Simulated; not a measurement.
# The complex V_C-V_C in C (Fd-3m) at charge +2

How does the lattice of C (Fd-3m) respond to V_C-V_C at charge +2, and which states lie at the filling edge? The model is a cell of 128 host atoms with 2 C taken out.

Main program and level: unnamed code; plane-wave PAW DFT, PBEsol; relaxation and single points of a defect supercell at fixed charge in a uniform background.

## (1) The starting structure

The cell holds 126 atoms: 126 C. Cell: a = 10.052 Å, b = 10.052 Å, c = 10.052 Å, α = 60.0°, β = 60.0°, γ = 60.0°. It derives from C (space group Fd-3m). Nearest the centre at fractional (0.406, 0.531, 0.531): C53 at 1.94 Å, C84 at 1.94 Å, C83 at 1.94 Å, C54 at 1.94 Å, C77 at 1.94 Å, C60 at 1.94 Å, C55 at 2.63 Å, C76 at 2.63 Å. The cell carries charge +2.

Known beforehand: the electronic dielectric constant, 5.87, and the static one, 5.87, from a response run on this crystal (DFPT, PBEsol) at that run's own cell.

The cell's shortest repeat is 10.1 Å.

The run is spin-polarised, with the moment locked to 2 μB.

## (2) Relaxing the atoms, PBEsol

Random displacements of about 0.05 Å break the site symmetry at the start, so that the relaxation can reach a distorted minimum if there is one. Forces are taken at one point at (¼, ¼, ¼). The cell holds 2 electrons fewer than the neutral one, with a uniform background that keeps it neutral on the whole. The moment is locked at 2 μB to get this spin state; other moments, where tried, are runs of their own.

File qp2_M2.relax/input.yaml:

```yaml
crystal:
  lattice:
    - [0.0, 7.10752372, 7.10752372]
    - [7.10752372, 0.0, 7.10752372]
    - [7.10752372, 7.10752372, 0.0]
  atoms:
    - { symbol: C, position: [0.0, 0.0, 0.0] }
    - { symbol: C, position: [0.0625, 0.0625, 0.0625] }
[... 13 atom lines left out ...]
    - { symbol: C, position: [0.0625, 0.3125, 0.8125] }
[... 5 atom lines left out ...]
    - { symbol: C, position: [0.0625, 0.5625, 0.5625] }
    - { symbol: C, position: [0.0, 0.5, 0.75] }
    - { symbol: C, position: [0.0625, 0.5625, 0.8125] }
[... 4 atom lines left out ...]
    - { symbol: C, position: [0.0, 0.75, 0.5] }
    - { symbol: C, position: [0.0625, 0.8125, 0.5625] }
    - { symbol: C, position: [0.0, 0.75, 0.75] }
[... 3 atom lines left out ...]
    - { symbol: C, position: [0.25, 0.0, 0.25] }
[... 1 atom line left out ...]
    - { symbol: C, position: [0.25, 0.0, 0.5] }
[... 3 atom lines left out ...]
    - { symbol: C, position: [0.25, 0.25, 0.0] }
[... 4 atom lines left out ...]
    - { symbol: C, position: [0.3125, 0.3125, 0.5625] }
    - { symbol: C, position: [0.25, 0.25, 0.75] }
    - { symbol: C, position: [0.3125, 0.3125, 0.8125] }
    - { symbol: C, position: [0.25, 0.5, 0.0] }
[... 1 atom line left out ...]
    - { symbol: C, position: [0.25, 0.5, 0.25] }
    - { symbol: C, position: [0.3125, 0.5625, 0.3125] }
    - { symbol: C, position: [0.25, 0.5, 0.5] }
    - { symbol: C, position: [0.25, 0.5, 0.75] }
    - { symbol: C, position: [0.3125, 0.5625, 0.8125] }
[... 2 atom lines left out ...]
    - { symbol: C, position: [0.25, 0.75, 0.25] }
    - { symbol: C, position: [0.3125, 0.8125, 0.3125] }
    - { symbol: C, position: [0.25, 0.75, 0.5] }
    - { symbol: C, position: [0.3125, 0.8125, 0.5625] }
    - { symbol: C, position: [0.25, 0.75, 0.75] }
[... 12 atom lines left out ...]
    - { symbol: C, position: [0.5625, 0.3125, 0.3125] }
    - { symbol: C, position: [0.5, 0.25, 0.5] }
    - { symbol: C, position: [0.5625, 0.3125, 0.5625] }
    - { symbol: C, position: [0.5, 0.25, 0.75] }
    - { symbol: C, position: [0.5625, 0.3125, 0.8125] }
[... 2 atom lines left out ...]
    - { symbol: C, position: [0.5, 0.5, 0.25] }
    - { symbol: C, position: [0.5625, 0.5625, 0.3125] }
    - { symbol: C, position: [0.5625, 0.5625, 0.5625] }
    - { symbol: C, position: [0.5, 0.5, 0.75] }
    - { symbol: C, position: [0.5625, 0.5625, 0.8125] }
[... 1 atom line left out ...]
    - { symbol: C, position: [0.5625, 0.8125, 0.0625] }
    - { symbol: C, position: [0.5, 0.75, 0.25] }
    - { symbol: C, position: [0.5625, 0.8125, 0.3125] }
    - { symbol: C, position: [0.5, 0.75, 0.5] }
    - { symbol: C, position: [0.5625, 0.8125, 0.5625] }
[... 13 atom lines left out ...]
    - { symbol: C, position: [0.8125, 0.3125, 0.3125] }
    - { symbol: C, position: [0.75, 0.25, 0.5] }
    - { symbol: C, position: [0.8125, 0.3125, 0.5625] }
[... 4 atom lines left out ...]
    - { symbol: C, position: [0.75, 0.5, 0.25] }
    - { symbol: C, position: [0.8125, 0.5625, 0.3125] }
    - { symbol: C, position: [0.75, 0.5, 0.5] }
[... 10 atom lines left out ...]
    - { symbol: C, position: [0.8125, 0.8125, 0.8125] }
  host:
    repeats: [4, 4, 4]
    atoms:
      - { symbol: C, position: [0.0, 0.0, 0.0] }
      - { symbol: C, position: [0.25, 0.25, 0.25] }
total_charge: 2
basis:
  ecutwfc: 420
  xc_grid: 2
hamiltonian:
  xc: pbesol
  pseudopotentials: { kind: paw, paw: { folder: soft_1 }, xc_functional: pbe }
kpoints:
  mp_grid: { grid: [1, 1, 1], shift: [0.25, 0.25, 0.25] }
magnetization:
  spin_polarized: true
  initial_magnetization: 2
  spin_locking: { lock_magnetization: hard }
scf:
  occupations: { method: fixed }
  max_iter: 80
output:
  forces: true
  charged_corrections:
    epsilon: 5.87
    static_epsilon: 5.87
    defect_position: [0.40625, 0.53125, 0.53125]
relax:
  f_tol: 0.02
  max_steps: 80
  random_displacement: { amplitude: 0.05, seed: 7021 }
checkpoint:
  write: "../qp2_M2.relax.run"
  compress: false
  write_wavefunctions: true
  write_every: 100000
```

On the command line:

```bash
dft run input.yaml --threads 4 --pin off --max-ram 15073MiB --backend cpu --events-out ev --progress --plain --runs-dir out
```

Numbers of over 12 decimals in the logs are rounded to 6 here.

Log:

```text
[... repeated set-up lines and file paths are left out, and long positions are rounded to six places ...]
Engine: dft, aarch64-unknown-linux-gnu
Pseudopotentials: kind: paw
Pseudopotential: C, paw, valence charge 4, recommended cutoff 420 eV (normal), soft_1/C.paw
Functional definition: PBEsol
  exchange = pbesol_x
  correlation = pbesol_c
Crystal: 126 atoms, lattice volume = 718.100 Å³
Basis set: ecut = 420 eV, 14163 PW (Γ), exchange–correlation on 144×144×144 points (8 copies of the dense FFT grid, shifted against one another)
Bands: 378, of which v1, the nominal top of the filled ones, is band 251 counted from 1 (250 counted from 0)
Symmetry: 1 space group operations
k-points: 1
Non-local potential: C, projectors of the file, l = 0: 2, l = 1: 2, l = 2: 1
PAW form: soft (Blöchl's): semilocal exchange-correlation on the pseudo side does not see the compensation charge
PAW frozen core: C, regenerated for the run's functional, and the local potential with it (the file was generated under x = pbe(κ = 0.804, μ = 0.219515), c = pbe(β = 0.066725))
PAW one-centre angular grid: C, 110 points (default); XC on 64 Gauss nodes
Initial density: superposition of atomic densities (chi_scale 0.1, normalization cell)
Starting moments: Σ|m| = 2 μB on 126 of 126 sites
Initial wavefunctions: pseudopotential atomic-orbital guess
Functional: x = pbesol(κ = 0.804, μ = 0.123457), c = pbesol(β = 0.046)
SCF iter   1: F=—  HF=-31123.818357 eV  |F-HF|=—  |Δ(HF+E_count)|=         —  Δρ=6.95e-2 (↑6.94e-2 ↓6.95e-2)  dr2=9.97e1  dr2_m=1.28e-1  M=2.000 μB ∫|m|=2.001 μB  β_m=0.30  ethr=3.10e-3  ⟨swp⟩=5.0  Hψ=2558  notcnv=0  defer=246
preconditioner: auto → Resta (q_TF=auto, 2.570 Å⁻¹)  ε∞=4.3  [insulator: Δε(μ)=0.130 eV  Ē_g=17.046 eV  n_scr=180 (ndim 8)  ℏωp=31.0 eV  f_vac=0.000  ε∞_Penn≈4.3]
spin=Collinear: Resta preconditioning applied to the charge; magnetization (m = ρ↑ − ρ↓) channel mixes plain (no charge-response kernel on spin).
SCF iter   2: F=—  HF=-31105.738708 eV  |F-HF|=—  |Δ(HF+E_count)|=    1.81e1  Δρ=5.02e-2 (↑5.02e-2 ↓5.01e-2)  dr2=5.18e1  dr2_m=7.84e-2  M=2.000 μB ∫|m|=2.006 μB  β_m=0.65  ethr=3.10e-3  ⟨swp⟩=3.0  Hψ=1280  notcnv=0  defer=248
SCF iter   3: F=—  HF=-31086.077292 eV  |F-HF|=—  |Δ(HF+E_count)|=    1.97e1  Δρ=7.53e-3 (↑7.53e-3 ↓5.34e-3)  dr2=1.25e0  dr2_m=1.75e-2  M=2.000 μB ∫|m|=2.095 μB  β_m=0.63  ethr=3.10e-3  ⟨swp⟩=2.5  Hψ=1153  notcnv=0  defer=250
SCF iter   4: F=—  HF=-31086.032103 eV  |F-HF|=—  |Δ(HF+E_count)|=   4.52e-2  Δρ=3.75e-3 (↑3.75e-3 ↓2.81e-3)  dr2=2.95e-1  dr2_m=4.12e-3  M=2.000 μB ∫|m|=2.080 μB  β_m=0.61  ethr=2.50e-4  ⟨swp⟩=3.5  Hψ=1022  notcnv=0  defer=250
SCF iter   5: F=—  HF=-31086.044555 eV  |F-HF|=—  |Δ(HF+E_count)|=   1.25e-2  Δρ=1.37e-3 (↑1.37e-3 ↓1.15e-3)  dr2=2.75e-2  dr2_m=9.40e-4  M=2.000 μB ∫|m|=2.103 μB  β_m=0.73  ethr=5.88e-5  ⟨swp⟩=2.5  Hψ=604  notcnv=0  defer=250
SCF iter   6: F=—  HF=-31086.059210 eV  |F-HF|=—  |Δ(HF+E_count)|=   1.47e-2  Δρ=6.63e-4 (↑6.63e-4 ↓5.62e-4)  dr2=1.27e-2  dr2_m=4.61e-4  M=2.000 μB ∫|m|=2.123 μB  β_m=0.62  ethr=5.47e-6  ⟨swp⟩=2.5  Hψ=895  notcnv=0  defer=250
SCF iter   7: F=—  HF=-31086.059296 eV  |F-HF|=—  |Δ(HF+E_count)|=   8.59e-5  Δρ=2.09e-4 (↑2.00e-4 ↓2.09e-4)  dr2=8.53e-4  dr2_m=1.34e-4  M=2.000 μB ∫|m|=2.133 μB  β_m=0.64  ethr=2.54e-6  ⟨swp⟩=2.0  Hψ=735  notcnv=0  defer=250
SCF iter   8: F=—  HF=-31086.058730 eV  |F-HF|=—  |Δ(HF+E_count)|=   5.66e-4  Δρ=1.31e-4 (↑1.31e-4 ↓8.75e-5)  dr2=7.41e-5  dr2_m=6.14e-5  M=2.000 μB ∫|m|=2.140 μB  β_m=0.73  ethr=1.70e-7  ⟨swp⟩=2.0  Hψ=980  notcnv=0  defer=249
SCF iter   9: F=—  HF=-31086.058842 eV  |F-HF|=—  |Δ(HF+E_count)|=   1.12e-4  Δρ=8.81e-5 (↑8.81e-5 ↓5.57e-5)  dr2=3.92e-5  dr2_m=2.89e-5  M=2.000 μB ∫|m|=2.148 μB  β_m=0.87  ethr=1.99e-9  ⟨swp⟩=4.0  Hψ=1970  notcnv=0
SCF iter  10: F=—  HF=-31086.058890 eV  |F-HF|=—  |Δ(HF+E_count)|=   4.81e-5  Δρ=5.90e-5 (↑5.90e-5 ↓2.24e-5)  dr2=2.39e-5  dr2_m=9.66e-6  M=2.000 μB ∫|m|=2.155 μB  β_m=0.93  ethr=7.80e-9  ⟨swp⟩=3.0  Hψ=994  notcnv=0  defer=249
SCF iter  11: F=—  HF=-31086.058908 eV  |F-HF|=—  |Δ(HF+E_count)|=   1.75e-5  Δρ=3.29e-5 (↑3.29e-5 ↓1.71e-5)  dr2=1.29e-5  dr2_m=2.64e-6  M=2.000 μB ∫|m|=2.161 μB  β_m=0.91  ethr=4.76e-9  ⟨swp⟩=2.5  Hψ=1016  notcnv=0  defer=249
SCF iter  12: F=—  HF=-31086.058911 eV  |F-HF|=—  |Δ(HF+E_count)|=   3.53e-6  Δρ=1.25e-5 (↑1.25e-5 ↓1.01e-5)  dr2=2.34e-6  dr2_m=5.39e-7  M=2.000 μB ∫|m|=2.164 μB  β_m=0.90  ethr=1.99e-9  ⟨swp⟩=4.0  Hψ=1712  notcnv=0
SCF iter  13: F=—  HF=-31086.058912 eV  |F-HF|=—  |Δ(HF+E_count)|=   7.76e-7  Δρ=1.07e-5 (↑1.07e-5 ↓3.04e-6)  dr2=9.85e-7  dr2_m=2.48e-7  M=2.000 μB ∫|m|=2.164 μB  β_m=0.94  ethr=4.65e-10  ⟨swp⟩=3.0  Hψ=1349  notcnv=0
SCF iter  14: F=-31086.058912 eV  HF=-31086.058912 eV  |F-HF|=5.74e-8  |Δ(HF+E_count)|=   3.06e-7  Δρ=2.25e-6 (↑2.25e-6 ↓1.92e-6)  dr2=9.55e-8  dr2_m=1.26e-8  M=2.000 μB ∫|m|=2.165 μB  ethr=1.96e-10  ⟨swp⟩=3.0  Hψ=1389  notcnv=0
SCF 1 converged in 14 iterations: F = -31086.058912 eV  dr2 = 9.55e-8
  greatest PAW one-centre occupation: 0.663 electrons in one spin orbital (limit 2), on the C atom at site 83 (counted from 0), in its partial waves of l = 0
relax step   1: F+E_penalty+E_count = -31086.05891209 eV  Δ(F+E_penalty+E_count) = +0.000e0 eV  max|allowed force component| = 3.754e0 eV/Å  Δτ_max = 0.0000 Å  (14 SCF iters, dr2 threshold 1.00e-5 eV, accepted)
[... the SCF cycles and remarks between the steps are left out from here to the last step ...]
relax step   2: F+E_penalty+E_count = -31092.96890589 eV  Δ(F+E_penalty+E_count) = -6.910e0 eV  max|allowed force component| = 1.917e0 eV/Å  Δτ_max = 0.1175 Å  (8 SCF iters, dr2 threshold 1.00e-4 eV, accepted)
relax step   3: F+E_penalty+E_count = -31094.59815472 eV  Δ(F+E_penalty+E_count) = -1.629e0 eV  max|allowed force component| = 2.939e-1 eV/Å  Δτ_max = 0.0630 Å  (10 SCF iters, dr2 threshold 1.00e-4 eV, accepted)
relax step   4: F+E_penalty+E_count = -31094.59276508 eV  Δ(F+E_penalty+E_count) = +5.390e-3 eV  max|allowed force component| = 2.950e-1 eV/Å  Δτ_max = 0.0291 Å  (10 SCF iters, dr2 threshold 5.40e-6 eV, rejected (line search))
relax step   5: F+E_penalty+E_count = -31094.61178250 eV  Δ(F+E_penalty+E_count) = -1.363e-2 eV  max|allowed force component| = 2.437e-1 eV/Å  Δτ_max = 0.0145 Å  (12 SCF iters, accepted)
relax step   6: F+E_penalty+E_count = -31094.61601488 eV  Δ(F+E_penalty+E_count) = -4.232e-3 eV  max|allowed force component| = 1.784e-2 eV/Å  Δτ_max = 0.0064 Å  (9 SCF iters, dr2 threshold 3.71e-6 eV, accepted)
iter 1 solved again at ethr=5.44e-12 eV; its pass at ethr=3.10e-3 eV (dr2=2.73e-8 eV) is discarded
SCF iter   1: F=—  HF=-31094.616015 eV  |F-HF|=—  |Δ(HF+E_count)|=         —  Δρ=1.17e-6 (↑1.17e-6 ↓1.05e-6)  dr2=2.73e-8  dr2_m=4.68e-9  M=2.000 μB ∫|m|=2.087 μB  β_m=0.30  ethr=5.44e-12  ⟨swp⟩=1.0  Hψ=1692  notcnv=0  defer=240
iter 2 did not close the SCF: its close was put off for a magnetic moment that had not settled (scf_convergence_deferred on its scf_iter line)
SCF iter   2: F=-31094.616015 eV  HF=-31094.616015 eV  |F-HF|=2.14e-9  |Δ(HF+E_count)|=   1.16e-9  Δρ=8.77e-7 (↑8.77e-7 ↓7.48e-7)  dr2=2.72e-9  dr2_m=3.92e-9  M=2.000 μB ∫|m|=2.087 μB  β_m=0.42  ethr=5.44e-12  ⟨swp⟩=3.0  Hψ=1240  notcnv=0
iter 3 did not close the SCF: its close was put off for a magnetic moment that had not settled (scf_convergence_deferred on its scf_iter line)
SCF iter   3: F=-31094.616015 eV  HF=-31094.616015 eV  |F-HF|=2.55e-9  |Δ(HF+E_count)|=   3.80e-9  Δρ=7.24e-7 (↑7.24e-7 ↓6.08e-7)  dr2=5.96e-10  dr2_m=2.83e-9  M=2.000 μB ∫|m|=2.087 μB  β_m=0.71  ethr=1.00e-12  ⟨swp⟩=1.0  Hψ=1626  notcnv=0
iter 4 did not close the SCF: its close was put off for a magnetic moment that had not settled (scf_convergence_deferred on its scf_iter line)
SCF iter   4: F=-31094.616015 eV  HF=-31094.616015 eV  |F-HF|=5.82e-11  |Δ(HF+E_count)|=   5.63e-9  Δρ=5.77e-7 (↑5.77e-7 ↓4.00e-7)  dr2=1.68e-9  dr2_m=1.42e-9  M=2.000 μB ∫|m|=2.087 μB  β_m=0.85  ethr=1.00e-12  ⟨swp⟩=1.0  Hψ=1753  notcnv=0
SCF iter   5: F=-31094.616015 eV  HF=-31094.616015 eV  |F-HF|=5.60e-10  |Δ(HF+E_count)|=   4.48e-9  Δρ=2.10e-7 (↑2.10e-7 ↓1.45e-7)  dr2=8.18e-10  dr2_m=9.57e-11  M=2.000 μB ∫|m|=2.087 μB  ethr=1.00e-12  ⟨swp⟩=1.0  Hψ=1799  notcnv=0
SCF 7 converged in 5 iterations: F = -31094.616015 eV  dr2 = 8.18e-10
relax step   7: F+E_penalty+E_count = -31094.61601491 eV  Δ(F+E_penalty+E_count) = -3.080e-8 eV  max|allowed force component| = 1.786e-2 eV/Å  Δτ_max = 0.0000 Å  (5 SCF iters, accepted)
NSCF: frozen V_eff on 1 k-points
the band table was solved once a step of the walk had ended and its energy, with any forces and stress, was formed, with the checks that follow a solve (3744 applications of the Hamiltonian). They found nothing against the state; [...]
SCF converged after 5 iterations
Magnetization: 2.0000 μB (252.0000 up, 250.0000 down)
Absolute magnetization: 2.0906 μB (∫|ρ↑−ρ↓|, with the PAW one-centre terms)
Spin contamination: 0.0128 ħ² per cell (⟨S²⟩ above its minimum at these occupations)
Per-site moments (μB) at R_I (Å): [(0.00672329, 0.633581), (0.00569912, 0.633581), (0.00612634, 0.633885), [... 123 left out ...]
Free energy (F): -31094.616015 eV
Harris-Foulkes:  -31094.616015 eV  (|F-HF|=5.60e-10)
Internal energy: -31094.616015 eV  (E = F + TS)
E sigma→0 (E₀):  -31094.616015 eV
Fermi energy:    13.433670 (↑ 13.854391, ↓ 12.666614) eV
--- Per-component energies (eV) ---
  E_band       = 2085.002266
  E_kinetic    = 11264.487599
  E_local      = -7496.890833  (includes V_loc(G=0)·N_el)
  E_nonlocal   = 2891.916369
  E_hartree    = 1884.040867
  E_xc         = -5945.257082
  E_vxc        = -7363.227957  (∫ρ·V_xc dr)
  E_paw        = -12101.844119  (= ΣΔE_a)
  E_vpaw       = -979.367009  (= ΣTr[D̂ρ^β])
  E_aug_tail   = 0.002535  (compensation charges beyond the density's cutoff)
  E_ewald      = -21593.730012
  E_core_change = 2.658661  (= ΣΔE_core)
  E_smearing   = -0.000000  (= −TS)
  E_closure    = 0.000000  (closes the sum)
  E_deformation_potential = 42.935032  (in the stress; not in F)
  Σ components = -31094.616015   (vs F -31094.616015, Δ=0.00e0)
--- Forces (eV/Å), atoms counted from 1 ---
  atom   1  C      0.00252768     0.00263785    -0.00057899
  atom   2  C     -0.00018922    -0.00121888     0.00314291
  [... 50 atoms left out ...]
  atom  53  C      0.00178799     0.00994258    -0.00546842
  atom  54  C      0.00231550    -0.00355046    -0.00324354
  [... 4 atoms left out ...]
  atom  59  C      0.00084179     0.00512411    -0.00507379
  atom  60  C     -0.00215483    -0.00053865     0.01046116
  atom  61  C     -0.00248356    -0.00158080     0.00315312
  [... 15 atoms left out ...]
  atom  77  C      0.00349518     0.00036264    -0.00985415
  [... 5 atoms left out ...]
  atom  83  C      0.00655480     0.00539604    -0.00443954
  atom  84  C      0.00165365    -0.00797124     0.00800386
  atom  85  C      0.00344016    -0.00064640     0.00274716
  [... 5 atoms left out ...]
  atom  91  C     -0.00090019     0.00551896     0.00061310
  [... 35 atoms left out ...]
  max |Σ_I F_I| component: 1.88e-5 eV/Å
--- Charged-cell corrections in eV (Makov–Payne, q = +2.000 e, ε = 5.870) ---
  F (periodic)     = -31094.616015  (uncorrected; the corrections below are reported, never added to it)
  E_corr1          = +1.582420  (monopole, q²α_M/2εL)
  F Makov-Payne    = -31093.033595  (F + E_corr1; no measured alignment; for a localised charge, not one spread in a band: unchecked)
  no potential alignment in this run, which stands beside a crystal: run the host's input off dft write-host-input, and read the two finished runs by dft place-levels (neither reads a slab, a wire or a sheet, whose cell leaves a vacuum)
--- Band table (eV) ---
  k-point 0 ↑: bands = ["-8.2908", "-7.4358", "-6.9032", "-6.8606", [... 370 left out ...] "24.0268", "24.0659", "24.0774", "24.1124"]
  k-point 0 ↓: bands = ["-8.2707", "-7.4161", "-6.8865", "-6.8426", [... 370 left out ...] "24.0566", "24.0961", "24.1090", "24.1338"]
--- Relaxed structure (7 steps of the walk, 6 accepted, 0 SCFs on fresh bases) ---
  F+E_penalty+E_count = -31094.61601491 eV   max|allowed force component| = 1.786e-2 eV/Å
  atoms:
    - { symbol: C, position: [0.000657, 4.420726694077129e-5, 0.000172] }
    - { symbol: C, position: [0.062516, 0.062683, 0.062823] }
    [... 50 atoms left out ...]
    - { symbol: C, position: [0.244880, 0.495557, 0.495531] }
    - { symbol: C, position: [0.243829, 0.500095, 0.761360] }
    [... 4 atoms left out ...]
    - { symbol: C, position: [0.312574, 0.806775, 0.317906] }
    - { symbol: C, position: [0.243768, 0.761127, 0.500253] }
    - { symbol: C, position: [0.312151, 0.810148, 0.564311] }
    [... 15 atoms left out ...]
    - { symbol: C, position: [0.569189, 0.301561, 0.562764] }
    [... 5 atoms left out ...]
    - { symbol: C, position: [0.569180, 0.562661, 0.301523] }
    - { symbol: C, position: [0.568078, 0.567133, 0.567432] }
    - { symbol: C, position: [0.500219, 0.500219, 0.748320] }
    [... 5 atoms left out ...]
    - { symbol: C, position: [0.500192, 0.748087, 0.500408] }
    [... 35 atoms left out ...]
```

Elapsed: 4.9 min, on 4 threads of Arm Neoverse V2, shared host; peak memory 3.2 GiB; 19 min of CPU time.

Step by step:

| step | energy less that of the first step (eV) | largest force component (eV/Å) |
| --- | --- | --- |
| 1 | 0.0000 | 3.7543 |
| 2 | -6.9100 | 1.9166 |
| 3 | -8.5392 | 0.2939 |
| 4 | -8.5339 | 0.2950 |
| 5 | -8.5529 | 0.2437 |
| 6 | -8.5571 | 0.0178 |
| 7 | -8.5571 | 0.0179 |

Relaxation step 4 was tried and not accepted.

The atoms that moved most (Å, from the sites as typed, ahead of the random displacement, the mean shift of all atoms taken out):

| atom | dx | dy | dz | length |
| --- | --- | --- | --- | --- |
| C53 | -0.066 | -0.072 | -0.070 | 0.120 |
| C84 | 0.066 | 0.071 | 0.070 | 0.120 |
| C83 | -0.079 | -0.034 | 0.046 | 0.098 |
| C54 | 0.079 | 0.034 | -0.046 | 0.097 |
| C77 | -0.078 | 0.046 | -0.033 | 0.097 |
| C60 | 0.078 | -0.046 | 0.032 | 0.096 |
| C48 | -0.005 | -0.042 | 0.036 | 0.056 |
| C59 | -0.005 | 0.036 | -0.043 | 0.056 |

The largest force component ends at 0.0179 eV/Å, within the tolerance of 0.02 eV/Å. The energy fell by 8.56 eV, counted from the randomly displaced start.

The atoms nearest to the centre after the run:

| atom | distance (Å) |
| --- | --- |
| C60 | 2.029 |
| C77 | 2.030 |
| C83 | 2.030 |
| C54 | 2.031 |
| C53 | 2.045 |
| C84 | 2.054 |
| C59 | 2.574 |
| C48 | 2.576 |
| C89 | 2.576 |
| C78 | 2.577 |
| C46 | 2.605 |
| C52 | 2.606 |
| C76 | 2.608 |
| C82 | 2.608 |
| C91 | 2.613 |
| C61 | 2.613 |

(Continued in part 2 of 2.)

[Logs are printed without paths, hosts, clocks, repeated set-up lines and the standing remarks that a program may print on its own settings, such as how far it seeks lower states.]

[Hosts, paths, dates, database ids (printed as entryN), source tags and the programs' standing remarks are cut or masked in the printed files.]

[A defect's name tells the site on which it was built; relaxed atoms can leave that site.]

[For some hosts the program warned that the k-mesh of the response run may be too coarse for force constants and the static dielectric constant; such warnings are not shown here.]
